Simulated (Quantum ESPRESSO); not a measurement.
# La2AlCo2C: which shell does photoemission see at 100 and 1486.7 eV? (PBE)

The valence band of La2AlCo2C mixes several shells. Work out by hand which one leads the spectrum's area at each photon energy.

Filled states come from the projected DOS of Quantum ESPRESSO 7.5 (PBE, plane waves); cross sections σ and asymmetry parameters β are those of free atoms in a Dirac–Hartree–Slater calculation. A shell's area is states × σ × angular factor, which is 1 + β·P₂(cos θ) for linear light, with θ = 54.7° from the polarisation and P₂ = 0.001.

**At 100 eV** (states counted from 18.7 eV below the zero; other shells add 0.93 to the products' sum of 13.9):

```
shell  filled states a cell  cross section (Mb an electron)      β  angular factor  product  share by hand (%)  share in the simulated spectrum (%)
La 5p                 10.96                          0.0534  -0.12            1.00    0.586                  4                                    4
La 5d                  3.72                          0.0114   0.64            1.00   0.0424                  0                                    0
Co 3d                 15.48                           0.794   0.75            1.00     12.3                 89                                   89
```

**At 1486.7 eV** (states counted from 18.7 eV below the zero; other shells add 0.0018 to the products' sum of 0.0293):

```
shell  filled states a cell  cross section (Mb an electron)     β  angular factor  product  share by hand (%)  share in the simulated spectrum (%)
La 5p                 10.96                         0.00156  1.73            1.00   0.0171                 58                                   58
La 5d                  3.72                        0.000649  1.37            1.00  0.00241                  8                                    8
Co 3d                 15.48                        0.000517  0.91            1.00    0.008                 27                                   27
```

Co 3d leads at 100 eV and La 5p at 1486.7 eV. Between the two energies σ of Co 3d changes by a factor 6.5e-4 and that of La 5p by 0.029, so their ratio moves 45-fold in favour of the second. The simulated spectrum uses the same rule on the energy-resolved DOS, so the two share columns agree within a few points.

Only crystals where the two columns agree within 4 points and the lead is clear are worked in this form. Free-atom cross sections ignore the solid's final states, no escape depth or background enters, and the count of states a shell hangs on the projection.

Wall times in the study that this comes from, which may hold more runs than are used here (La2AlCo2C, 6 atoms, k-mesh 10×10×10, cutoff 544.2 eV), all on 4 MPI ranks of Arm Neoverse V1, shared host:

| program | run | level | wall time |
| --- | --- | --- | --- |
| Quantum ESPRESSO's pw.x | SCF | PBE, spin-polarised | 14 min |
| Quantum ESPRESSO's projwfc.x | projections | PBE | 24 s |

Each time is that of one step. Some steps read the files of earlier runs, which need not all be listed here.

[Logs are printed without paths, hosts, clocks, repeated set-up lines and the standing remarks that a program may print on its own settings, such as how far it seeks lower states.]
